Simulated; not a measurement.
**Sn2Pt (Fm-3m): Grüneisen parameters**

Does Sn2Pt (Fm-3m) expand much on heating, by its phonons?

Main program and level: unnamed code; DFT PBEsol, scalar-relativistic, plane waves, PAW; PAW set soft_1.

This is a report of a sequence of runs, with most program output left out.

The database entry behind the starting cell differs from later determinations by our own check (0.1 to 0.3 % short, probably kX units), so it need not match the best structure at ambient conditions.

### 1. The structure

Symmetry: Fm-3m, No. 225, cubic system. Conventional cell: a = 6.454 Å, b = 6.454 Å, c = 6.454 Å, α = 90.00°, β = 90.00°, γ = 90.00°. Nearest to Sn lie 4 Pt at 2.79 Å. Pt has 8 Sn at 2.79 Å nearest. Farther neighbours are not listed.

Structure file:

```cif
data_structure
_symmetry_space_group_name_H-M 'P 1'
_symmetry_Int_Tables_number 1
_cell_length_a 4.5638
_cell_length_b 4.5638
_cell_length_c 4.5638
_cell_angle_alpha 60.000
_cell_angle_beta 60.000
_cell_angle_gamma 60.000
_cell_volume 67.21
loop_
_atom_site_label
_atom_site_type_symbol
_atom_site_fract_x
_atom_site_fract_y
_atom_site_fract_z
_atom_site_occupancy
Sn1 Sn 0.25000 0.25000 0.25000 1
Sn2 Sn 0.75000 0.75000 0.75000 1
Pt3 Pt 0.00000 0.00000 0.00000 1
```

### 2. Phonons on a q mesh

The cell comes from relaxations at this level that are not shown. Stability and thermal properties need the whole zone. Linear response on a 4×4×4 q mesh gives force constants as far as a supercell of that size would.

Contents of input.yaml:

```yaml
crystal:
  lattice:
    - [0.0, 3.2270767534, 3.2270767534]
    - [3.2270767534, 0.0, 3.2270767534]
    - [3.2270767534, 3.2270767534, 0.0]
  atoms:
    - { symbol: Sn, position: [0.25, 0.25, 0.25] }
    - { symbol: Sn, position: [0.75, 0.75, 0.75] }
    - { symbol: Pt, position: [0.0, 0.0, 0.0] }
kpoints:
  mp_grid: { grid: [12, 12, 12] }
hamiltonian:
  xc: pbesol
  pseudopotentials: { kind: paw, paw: { folder: soft_1 }, xc_functional: pbe }
scf:
  occupations: { method: methfessel_paxton, width: 0.2 }
output:
  eigenvalues: true
phonons:
  method: dfpt
  qmesh: [4, 4, 4]
  temperatures: { t_max: 1000, t_step: 50 }
  qpath:
    path:
      - [[0.0, 0.0, 0.0], [0.5, 0.0, 0.5], [0.625, 0.25, 0.625]]
      - [[0.375, 0.375, 0.75], [0.0, 0.0, 0.0], [0.5, 0.5, 0.5], [0.5, 0.25, 0.75], [0.5, 0.0, 0.5]]
    npoints: 10
```

Run with:

```sh
dft run input.yaml --threads 4 --pin off --max-ram 10240MiB --backend cpu --events-out ev --progress --plain --runs-dir out
```

Wall time 9.9 min (4 threads of Intel Xeon Platinum 8488C (Sapphire Rapids), shared host); peak memory 6.1 GiB; 37 min of CPU time.

Numbers from this step:

- volume per atom: 22.40 Å³
- gap on the k-mesh: 0 eV
- sum-rule residual before enforcement: 1.62e-4 eV/Å²
- lowest frequency on the path: 0 cm⁻¹
- point group: m-3m
- highest frequency on the path or at a solved wavevector: 179.9 cm⁻¹
- mean frequency: 110.8 cm⁻¹
- Debye temperature (second moment): 219 K
- logarithmic mean frequency: 102.1 cm⁻¹
- highest optical mode at the zone centre (no LO-TO term): 139.1 cm⁻¹
- lowest optical zone-centre mode: 130.8 cm⁻¹
- lowest mode on the q mesh (acoustic modes at Γ apart): 34.8 cm⁻¹
- zero-point energy per atom: 20.61 meV
- heat capacity at 300 K: 24.29 J/(mol atoms K)
- vibrational entropy at 300 K: 43.09 J/(mol atoms K)

Frequencies (cm⁻¹) solved at each irreducible wavevector; negative means imaginary. Frequencies by wavevector, by row:

| q in reciprocal lattice units | star | mode 1 | mode 2 | mode 3 | mode 4 | mode 5 | mode 6 | mode 7 | mode 8 | mode 9 |
| --- | --- | --- | --- | --- | --- | --- | --- | --- | --- | --- |
| 0 0 0 | 1 | 0 | 0 | 0 | 130.8 | 130.8 | 130.8 | 139.1 | 139.1 | 139.1 |
| 0 0 0.25 | 8 | 34.8 | 34.8 | 74 | 123.9 | 125.2 | 125.2 | 145.7 | 145.7 | 150.6 |
| 0 0 -0.5 | 4 | 50 | 50 | 87.8 | 120.3 | 120.3 | 137.8 | 145.8 | 145.8 | 150.6 |
| 0 0.25 0.25 | 6 | 39 | 39 | 73.2 | 112 | 112 | 119.9 | 151.8 | 157.6 | 157.6 |
| 0 0.25 -0.5 | 24 | 55.6 | 67 | 89.2 | 96 | 103.3 | 118.4 | 157 | 158.8 | 165.8 |
| 0 0.25 -0.25 | 12 | 55 | 56.8 | 83.1 | 100.7 | 121 | 140.3 | 143.4 | 144.7 | 161.8 |
| 0 -0.5 -0.5 | 3 | 66.6 | 66.6 | 79.5 | 86.2 | 86.2 | 98.6 | 167 | 167 | 179.9 |
| 0.25 -0.5 -0.25 | 6 | 80.7 | 80.7 | 80.7 | 83.2 | 85.1 | 138.1 | 138.1 | 166.8 | 168.6 |

Symmetry leaves 8 wavevectors to solve. The lowest mode among them, the acoustic zeros apart, lies at q = (0, 0, 0.25) and is real, 34.8 cm⁻¹.

### 3. Relaxing at another volume, volume ratio 0.97

The volume is scaled by 0.97 and held; symmetry leaves nothing to relax, so this is a single point. The modes can then be followed against volume.

input.yaml, the sections that differ from step 2:

```yaml
crystal:
  lattice:
    - [0.0, 3.1944777897, 3.1944777897]
    - [3.1944777897, 0.0, 3.1944777897]
    - [3.1944777897, 3.1944777897, 0.0]
  atoms:
    - { symbol: Sn, position: [0.25, 0.25, 0.25] }
    - { symbol: Sn, position: [0.75, 0.75, 0.75] }
    - { symbol: Pt, position: [0.0, 0.0, 0.0] }
output:
  forces: true
  stress: true
  eigenvalues: true
# kpoints, hamiltonian, scf: as in step 2
# phonons: removed
```

Wall time 1.5 s (4 threads); peak memory 0.57 GiB.

This step gave:

- pressure: 3.516 GPa
- volume per atom: 21.73 Å³

The run ends at a pressure of 3.52 GPa.

### 4. Phonons at the other volume, volume ratio 0.97

The phonons are repeated at this volume on the same k and q meshes.

input.yaml: that of step 3 with these lines changed.

```diff
@@ -17,4 +17,11 @@
 output:
-  forces: true
-  stress: true
   eigenvalues: true
+phonons:
+  method: dfpt
+  qmesh: [4, 4, 4]
+  temperatures: { t_max: 1000, t_step: 50 }
+  qpath:
+    path:
+      - [[0.0, 0.0, 0.0], [0.5, 0.0, 0.5], [0.625, 0.25, 0.625]]
+      - [[0.375, 0.375, 0.75], [0.0, 0.0, 0.0], [0.5, 0.5, 0.5], [0.5, 0.25, 0.75], [0.5, 0.0, 0.5]]
+    npoints: 10
```

Wall time 8.5 min (4 threads); peak memory 6 GiB; 33 min of CPU time.

This step gave:

```yaml
sum_rule_residual_before_enforcement: 1.45e-5 eV/Å²
highest_frequency_on_the_path_or_at_a_solved_wavevector: 190.3 cm⁻¹
mean_frequency: 118.3 cm⁻¹
debye_temperature_second_moment: 234 K
logarithmic_mean_frequency: 108.7 cm⁻¹
highest_optical_mode_at_the_zone_centre_no_lo_to_term: 149.3 cm⁻¹
lowest_optical_zone_centre_mode: 140.8 cm⁻¹
lowest_mode_on_the_q_mesh_acoustic_modes_at_gamma_apart: 35.45 cm⁻¹
zero_point_energy_per_atom: 22.01 meV
heat_capacity_at_300_k: 24.20 J/(mol atoms K)
vibrational_entropy_at_300_k: 41.57 J/(mol atoms K)
```

Frequencies (cm⁻¹) solved at each irreducible wavevector; negative means imaginary. Frequencies by wavevector, by row:

| q in reciprocal lattice units | star | mode 1 | mode 2 | mode 3 | mode 4 | mode 5 | mode 6 | mode 7 | mode 8 | mode 9 |
| --- | --- | --- | --- | --- | --- | --- | --- | --- | --- | --- |
| 0 0 0 | 1 | 0 | 0 | 0 | 140.8 | 140.8 | 140.8 | 149.3 | 149.3 | 149.3 |
| 0 0 0.25 | 8 | 35.5 | 35.5 | 78.9 | 131.7 | 134.3 | 134.3 | 156 | 156 | 160.8 |
| 0 0 -0.5 | 4 | 51.2 | 51.2 | 94.5 | 128.5 | 128.5 | 147.9 | 156.8 | 156.8 | 159.2 |
| 0 0.25 0.25 | 6 | 40.3 | 40.3 | 80.1 | 119.9 | 119.9 | 128 | 162.3 | 168.9 | 168.9 |
| 0 0.25 -0.5 | 24 | 57.5 | 70.3 | 94.9 | 103.6 | 111 | 127.7 | 168.1 | 170.3 | 175.7 |
| 0 0.25 -0.25 | 12 | 56.8 | 60.4 | 90.5 | 108 | 129 | 151.1 | 152.2 | 155.9 | 172.9 |
| 0 -0.5 -0.5 | 3 | 69 | 69 | 86.8 | 93.3 | 93.3 | 106.7 | 178.9 | 178.9 | 190.3 |
| 0.25 -0.5 -0.25 | 6 | 85.3 | 85.3 | 87.3 | 88.2 | 92 | 148.5 | 148.5 | 176.7 | 180.8 |

The highest optical mode at the zone centre (no LO-TO term) is 149.3 cm⁻¹, +10.3 cm⁻¹ against the base run.

### 5. Relaxing at another volume, volume ratio 1.03

The volume is scaled by 1.03 and held; symmetry leaves nothing to relax, so this is a single point. The modes can then be followed against volume.

input.yaml, the sections that differ from step 4:

```yaml
crystal:
  lattice:
    - [0.0, 3.2590300865, 3.2590300865]
    - [3.2590300865, 0.0, 3.2590300865]
    - [3.2590300865, 3.2590300865, 0.0]
  atoms:
    - { symbol: Sn, position: [0.25, 0.25, 0.25] }
    - { symbol: Sn, position: [0.75, 0.75, 0.75] }
    - { symbol: Pt, position: [0.0, 0.0, 0.0] }
output:
  forces: true
  stress: true
  eigenvalues: true
# kpoints, hamiltonian, scf: as in step 4
# phonons: removed
```

Elapsed: 1.5 s, on 4 threads; peak memory 0.57 GiB.

Numbers from this step:

| Property | Result |
| --- | --- |
| pressure | -2.915 GPa |
| volume per atom | 23.08 Å³ |

The run ends at a pressure of -2.91 GPa.

### 6. Phonons at the other volume, volume ratio 1.03

input.yaml: that of step 5 with these lines changed.

```diff
@@ -17,4 +17,11 @@
 output:
-  forces: true
-  stress: true
   eigenvalues: true
+phonons:
+  method: dfpt
+  qmesh: [4, 4, 4]
+  temperatures: { t_max: 1000, t_step: 50 }
+  qpath:
+    path:
+      - [[0.0, 0.0, 0.0], [0.5, 0.0, 0.5], [0.625, 0.25, 0.625]]
+      - [[0.375, 0.375, 0.75], [0.0, 0.0, 0.0], [0.5, 0.5, 0.5], [0.5, 0.25, 0.75], [0.5, 0.0, 0.5]]
+    npoints: 10
```

The job ended after 8.6 min (4 threads; peak memory 6.2 GiB).

This step gave:

- sum-rule residual before enforcement: 1.45e-4 eV/Å²
- highest frequency on the path or at a solved wavevector: 170 cm⁻¹
- mean frequency: 103.6 cm⁻¹
- Debye temperature (second moment): 204 K
- logarithmic mean frequency: 95.6 cm⁻¹
- highest optical mode at the zone centre (no LO-TO term): 130.0 cm⁻¹
- lowest optical zone-centre mode: 121.2 cm⁻¹
- lowest mode on the q mesh (acoustic modes at Γ apart): 34.06 cm⁻¹
- zero-point energy per atom: 19.26 meV
- heat capacity at 300 K: 24.37 J/(mol atoms K)
- vibrational entropy at 300 K: 44.67 J/(mol atoms K)

The highest optical mode at the zone centre (no LO-TO term) is 130.0 cm⁻¹, -9.1 cm⁻¹ against the base run.

### 7. Grüneisen parameters

The Grüneisen parameter of a mode is minus the logarithmic change of its frequency with volume, −d ln ω / d ln V; weighted by heat capacity it gives the expansion.

This step gave:

```yaml
bulk_modulus: 107.1 GPa
```

The phonon branches at the labelled points (cm⁻¹):

| point | branch 1 | branch 2 | branch 3 | branch 4 | branch 5 | branch 6 | branch 7 | branch 8 | branch 9 |
| --- | --- | --- | --- | --- | --- | --- | --- | --- | --- |
| Γ | 0 | 0 | 0 | 131 | 131 | 131 | 139 | 139 | 139 |
| halfway | 39 | 39 | 73 | 112 | 112 | 120 | 152 | 158 | 158 |
| X | 67 | 67 | 80 | 86 | 86 | 99 | 167 | 167 | 180 |
| halfway | 65 | 75 | 80 | 84 | 89 | 104 | 165 | 165 | 177 |
| U | 63 | 76 | 85 | 88 | 97 | 116 | 159 | 161 | 171 |
| jump to K | 63 | 76 | 85 | 88 | 97 | 116 | 159 | 161 | 171 |
| halfway | 44 | 46 | 75 | 111 | 132 | 133 | 138 | 146 | 157 |
| Γ | 0 | 0 | 0 | 131 | 131 | 131 | 139 | 139 | 139 |
| halfway | 35 | 35 | 74 | 124 | 125 | 125 | 146 | 146 | 151 |
| L | 50 | 50 | 88 | 120 | 120 | 138 | 146 | 146 | 151 |
| halfway | 59 | 63 | 91 | 98 | 106 | 138 | 140 | 158 | 163 |
| W | 81 | 81 | 81 | 83 | 85 | 138 | 138 | 167 | 169 |
| halfway | 72 | 75 | 80 | 86 | 86 | 111 | 160 | 167 | 175 |
| X | 67 | 67 | 80 | 86 | 86 | 99 | 167 | 167 | 180 |

The same for volume x 0.97:

```
point  branch 1  branch 2  branch 3  branch 4  branch 5  branch 6  branch 7  branch 8  branch 9
    Γ         0         0         0       141       141       141       149       149       149
    X        69        69        87        93        93       107       179       179       190
    U        65        82        91        93       104       126       170       172       181
    K        65        82        91        93       104       126       170       172       181
    Γ         0         0         0       141       141       141       149       149       149
    L        51        51        94       128       128       148       157       157       159
    W        85        85        87        88        92       148       148       177       181
    X        69        69        87        93        93       107       179       179       190
```

The same for volume x 1.03:

| point | branch 1 | branch 2 | branch 3 | branch 4 | branch 5 | branch 6 | branch 7 | branch 8 | branch 9 |
| --- | --- | --- | --- | --- | --- | --- | --- | --- | --- |
| Γ | 0 | 0 | 0 | 121 | 121 | 121 | 130 | 130 | 130 |
| X | 64 | 64 | 72 | 80 | 80 | 91 | 156 | 156 | 170 |
| U | 60 | 71 | 79 | 82 | 90 | 107 | 149 | 150 | 161 |
| K | 60 | 71 | 79 | 82 | 90 | 107 | 149 | 150 | 161 |
| Γ | 0 | 0 | 0 | 121 | 121 | 121 | 130 | 130 | 130 |
| L | 48 | 48 | 81 | 113 | 113 | 128 | 135 | 135 | 142 |
| W | 74 | 76 | 76 | 79 | 79 | 128 | 128 | 157 | 157 |
| X | 64 | 64 | 72 | 80 | 80 | 91 | 156 | 156 | 170 |

Mode Grueneisen parameter -dln(w)/dln(V), modes matched by rank; at Γ the acoustic branches take the value of a neighbouring point of the path. Mode grüneisen parameters along the path, in :

| point | branch 1 | branch 2 | branch 3 | branch 4 | branch 5 | branch 6 | branch 7 | branch 8 | branch 9 |
| --- | --- | --- | --- | --- | --- | --- | --- | --- | --- |
| Γ | -0.37 | -0.37 | 2.28 | 2.50 | 2.50 | 2.50 | 2.31 | 2.31 | 2.31 |
| halfway | 1.20 | 1.20 | 3.18 | 2.27 | 2.27 | 2.15 | 2.26 | 2.31 | 2.31 |
| X | 1.26 | 1.26 | 3.00 | 2.67 | 2.67 | 2.69 | 2.29 | 2.29 | 1.88 |
| halfway | 1.25 | 1.51 | 2.99 | 2.28 | 2.60 | 2.78 | 2.27 | 2.31 | 1.90 |
| U | 1.20 | 2.36 | 2.46 | 2.02 | 2.46 | 2.75 | 2.21 | 2.34 | 1.98 |
| jump to K | 1.20 | 2.36 | 2.46 | 2.02 | 2.46 | 2.75 | 2.21 | 2.34 | 1.98 |
| halfway | 1.81 | 0.88 | 2.89 | 2.22 | 2.05 | 2.04 | 2.60 | 2.36 | 2.25 |
| Γ | 0.36 | -0.35 | 2.04 | 2.50 | 2.50 | 2.50 | 2.31 | 2.31 | 2.31 |
| halfway | 0.62 | 0.62 | 2.21 | 2.04 | 2.37 | 2.37 | 2.30 | 2.30 | 2.20 |
| L | 0.90 | 0.90 | 2.65 | 2.19 | 2.19 | 2.36 | 2.47 | 2.47 | 1.86 |
| halfway | 1.15 | 1.75 | 2.34 | 2.63 | 2.40 | 2.38 | 2.38 | 2.34 | 1.95 |
| W | 2.48 | 1.95 | 2.33 | 1.92 | 2.54 | 2.44 | 2.44 | 1.97 | 2.33 |
| halfway | 1.60 | 1.44 | 3.02 | 2.32 | 2.37 | 2.76 | 2.29 | 2.29 | 1.94 |
| X | 1.26 | 1.26 | 3.00 | 2.67 | 2.67 | 2.69 | 2.29 | 2.29 | 1.88 |

(dS/dlnV)/C_V. Thermodynamic Grueneisen parameter against temperature:

| temperature (K) | thermodynamic Grueneisen parameter |
| --- | --- |
| 50 | 2.00 |
| 100 | 2.10 |
| 150 | 2.11 |
| 200 | 2.12 |
| 250 | 2.12 |
| 300 | 2.12 |
| 350 | 2.12 |
| 400 | 2.12 |
| 450 | 2.12 |
| 500 | 2.12 |
| 550 | 2.12 |
| 600 | 2.13 |
| 650 | 2.13 |
| 700 | 2.12 |
| 750 | 2.12 |
| 800 | 2.13 |
| 850 | 2.13 |
| 900 | 2.13 |
| 950 | 2.13 |
| 1000 | 2.12 |

Gamma C_V/(B V) at the static volume. Volume expansion against temperature:

```
temperature (K)  volume expansion (1e-6/K)
             50                       16.6
            100                       29.0
            150                       32.9
            200                       34.5
            250                       35.3
            300                       35.7
            350                       36.0
            400                       36.1
            450                       36.2
            500                       36.3
            550                       36.4
            600                       36.5
            650                       36.5
            700                       36.5
            750                       36.5
            800                       36.5
            850                       36.6
            900                       36.6
            950                       36.6
           1000                       36.6
```

### 8. Summary of results

| Property | Result |
| --- | --- |
| bulk modulus | 107 GPa |
| thermodynamic Grüneisen parameter at 300 K | 2.123 |
| volume expansion at 300 K, estimated | 35.7 × 10⁻⁶ K⁻¹ |

**Reading.** By this estimate the volume grows by 35.7 × 10⁻⁶ per kelvin at 300 K. The highest optical mode at Γ goes from 149 to 130 cm⁻¹ as the cell grows, a Grüneisen parameter of 2.32. Mode parameters on the path run from -0.37 to 3.2, with a median of 2.3. Modes with negative values stiffen as the cell grows and pull against the expansion. Branches are matched by rank, so values near crossings are rough. The expansion is the Grüneisen estimate at the static volume, with the static bulk modulus. With no gap, or one that is small against the smearing, the frequencies hang on the k mesh and the smearing, most of all near Kohn anomalies. Spin-orbit coupling is left out, which can matter for the heavy elements here. The PAW files were made for PBE and serve the other functionals too. A phonon run warned that its eigensolver left some bands unconverged in a pass.

[Logs are printed without paths, hosts, clocks, repeated set-up lines and the standing remarks that a program may print on its own settings, such as how far it seeks lower states.]

[Hosts, paths, dates, database ids (printed as entryN), source tags and the programs' standing remarks are cut or masked in the printed files.]
